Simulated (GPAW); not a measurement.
Two runs for the O K edge of atom 3 in ZrO2 (P4_2/nmc). Run A: GPAW, PBE, full core hole (charged cell), 12-atom cell with 5.1 Å between holes, 5×5×5 k points, dipole transitions, Gaussian full width 0.9 eV up to 4 eV, rising linearly to 3.5 eV at 25 eV. Run B differs in one choice.

Energy from the lowest empty level; intensity scaled to a mean of 1 over the first 20 eV:

```csv
E (eV),A,B
-2.0,0.00,0.00
-1.5,0.00,0.00
-1.0,0.00,0.00
-0.5,0.03,0.03
0.0,0.46,0.41
0.5,1.65,1.61
1.0,1.67,1.79
1.5,0.58,0.68
2.0,0.38,0.27
2.5,1.08,0.79
3.0,1.92,1.63
3.5,2.63,2.40
4.0,2.51,2.72
4.5,1.59,1.98
5.0,0.99,1.20
5.5,0.76,0.90
6.0,0.64,0.74
6.5,0.62,0.64
7.0,0.59,0.59
7.5,0.53,0.52
8.0,0.46,0.45
8.5,0.39,0.36
9.0,0.44,0.34
9.5,0.69,0.50
10.0,1.01,0.81
10.5,1.22,1.11
11.0,1.28,1.28
11.5,1.28,1.32
12.0,1.26,1.32
12.5,1.23,1.29
13.0,1.17,1.22
13.5,1.08,1.13
14.0,0.99,1.03
14.5,0.93,0.95
15.0,0.91,0.91
15.5,0.91,0.90
16.0,0.90,0.90
16.5,0.84,0.87
17.0,0.76,0.80
17.5,0.67,0.71
18.0,0.63,0.64
18.5,0.63,0.61
19.0,0.68,0.63
19.5,0.75,0.69
20.0,0.84,0.78
20.5,0.91,0.87
21.0,0.95,0.94
21.5,0.96,0.98
22.0,0.94,0.97
22.5,0.89,0.94
23.0,0.84,0.88
23.5,0.78,0.82
24.0,0.72,0.76
24.5,0.68,0.71
25.0,0.64,0.67
25.5,0.61,0.63
26.0,0.59,0.61
26.5,0.59,0.60
27.0,0.58,0.59
27.5,0.58,0.59
28.0,0.59,0.59
28.5,0.60,0.59
29.0,0.62,0.59
29.5,0.65,0.61
30.0,0.69,0.63
30.5,0.74,0.67
31.0,0.78,0.72
31.5,0.82,0.77
32.0,0.83,0.80
```

Question: What was changed?
a) the plane-wave cutoff
b) the k mesh of the spectrum
c) the volume of the cell
d) the size of the supercell

(c): run B changes the volume scale from 1 to 0.97. Against the first run the r.m.s. difference is 11 %. The highest intensity below 16 eV goes from 3.7 eV (2.73) to 3.9 eV (2.75). Other settings could leave a like mark; this is the one that was changed.

What the underlying runs cost (GPAW, PBE, ZrO2, cutoff 500 eV), all on 4 MPI ranks of Arm Neoverse N1, shared host:

| run | atoms | k-mesh | spectrum's k-mesh | empty bands | core hole | wall time |
| --- | --- | --- | --- | --- | --- | --- |
| SCF | 6 | 7×7×5 | – | – | – | 27 s |
| core-level spectrum | 12 | 4×4×4 | 5×5×5 | 103 | FCH | 4.6 min |
| core-level spectrum | 12 | 4×4×4 | 5×5×5 | 100 | FCH | 4.5 min |

[Banner, clock and machine lines of the logs are left out without a mark of their own.]

[Logs are printed without paths, hosts, clocks, repeated set-up lines and the standing remarks that a program may print on its own settings, such as how far it seeks lower states.]

[Hosts, paths, dates, database ids (printed as entryN), source tags and the programs' standing remarks are cut or masked in the printed files.]

[Lists of maxima count a maximum above −3 eV only where it reaches 4 % of the highest in the window and stands out from its surroundings by 2 % of it (1.5 % where it reaches 55 %); shoulders and weaker maxima are passed over, and of the rest the first, up to two pre-edge ones and the few strongest are named.]
